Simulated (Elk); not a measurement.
All by Elk, PBE, independent particles, without spin-orbit coupling, without spin polarisation; meshes and broadenings differ.

Task: Order these by electronic dielectric constant ε∞ (mean of the axes), highest first.
A. CaF2 (Fm-3m), 13.6 Å³ an atom
B. BaF2 (Fm-3m), 19.9 Å³ an atom
C. CdF2 (Fm-3m), 13.0 Å³ an atom
D. CaO (Fm-3m), 13.9 Å³ an atom

Result: D (3.59), C (2.81), B (2.48), A (2.24).

For reference: CaF2, ε∞ = 2.24 along the first axis, strongest peak along the first axis at 10.66 eV; CaO, ε∞ = 3.59 along the first axis, strongest peak along the first axis at 10.29 eV; BaF2, ε∞ = 2.48 along the first axis, strongest peak along the first axis at 19.60 eV; CdF2, ε∞ = 2.81 along the first axis, strongest peak along the first axis at 13.77 eV.

Measured cost of this study's runs, whether or not they are used above (Elk), on shared hosts:

| run | level | formula | atoms | k-mesh | hardware | wall time |
| --- | --- | --- | --- | --- | --- | --- |
| SCF | PBE, LAPW | CaF2 | 3 | 10×10×10 | 4 threads of Arm Neoverse V1 | 12 s |
| independent-particle spectrum | PBE, LAPW | CaF2 | 3 | 10×10×10 | 4 threads of Arm Neoverse V1 | 2.6 s |
| SCF | LDA, LAPW | CaO | 2 | 11×11×11 | 4 threads of Arm Neoverse V2 | 5 s |
| SCF | PBE, LAPW | CaO | 2 | 11×11×11 | 4 threads of Arm Neoverse V2 | 6.1 s |
| independent-particle spectrum | PBE, LAPW | CaO | 2 | 11×11×11 | 4 threads of Arm Neoverse V2 | 1.1 s |
| SCF | mBJ, LAPW | CaO | 2 | 11×11×11 | 4 threads of Arm Neoverse V2 | 19 s |
| SCF | PBE, LAPW | BaF2 | 3 | 9×9×9 | 4 threads of Arm Neoverse V2 | 13 s |
| independent-particle spectrum | PBE, LAPW | BaF2 | 3 | 9×9×9 | 4 threads of Arm Neoverse V2 | 2.2 s |
| SCF | PBE, LAPW | CdF2 | 3 | 10×10×10 | 4 threads of Arm Neoverse V1 | 15 s |
| independent-particle spectrum | PBE, LAPW | CdF2 | 3 | 10×10×10 | 4 threads of Arm Neoverse V1 | 3.1 s |

Each time is that of one step. Some steps read the files of earlier runs, which need not all be listed here.
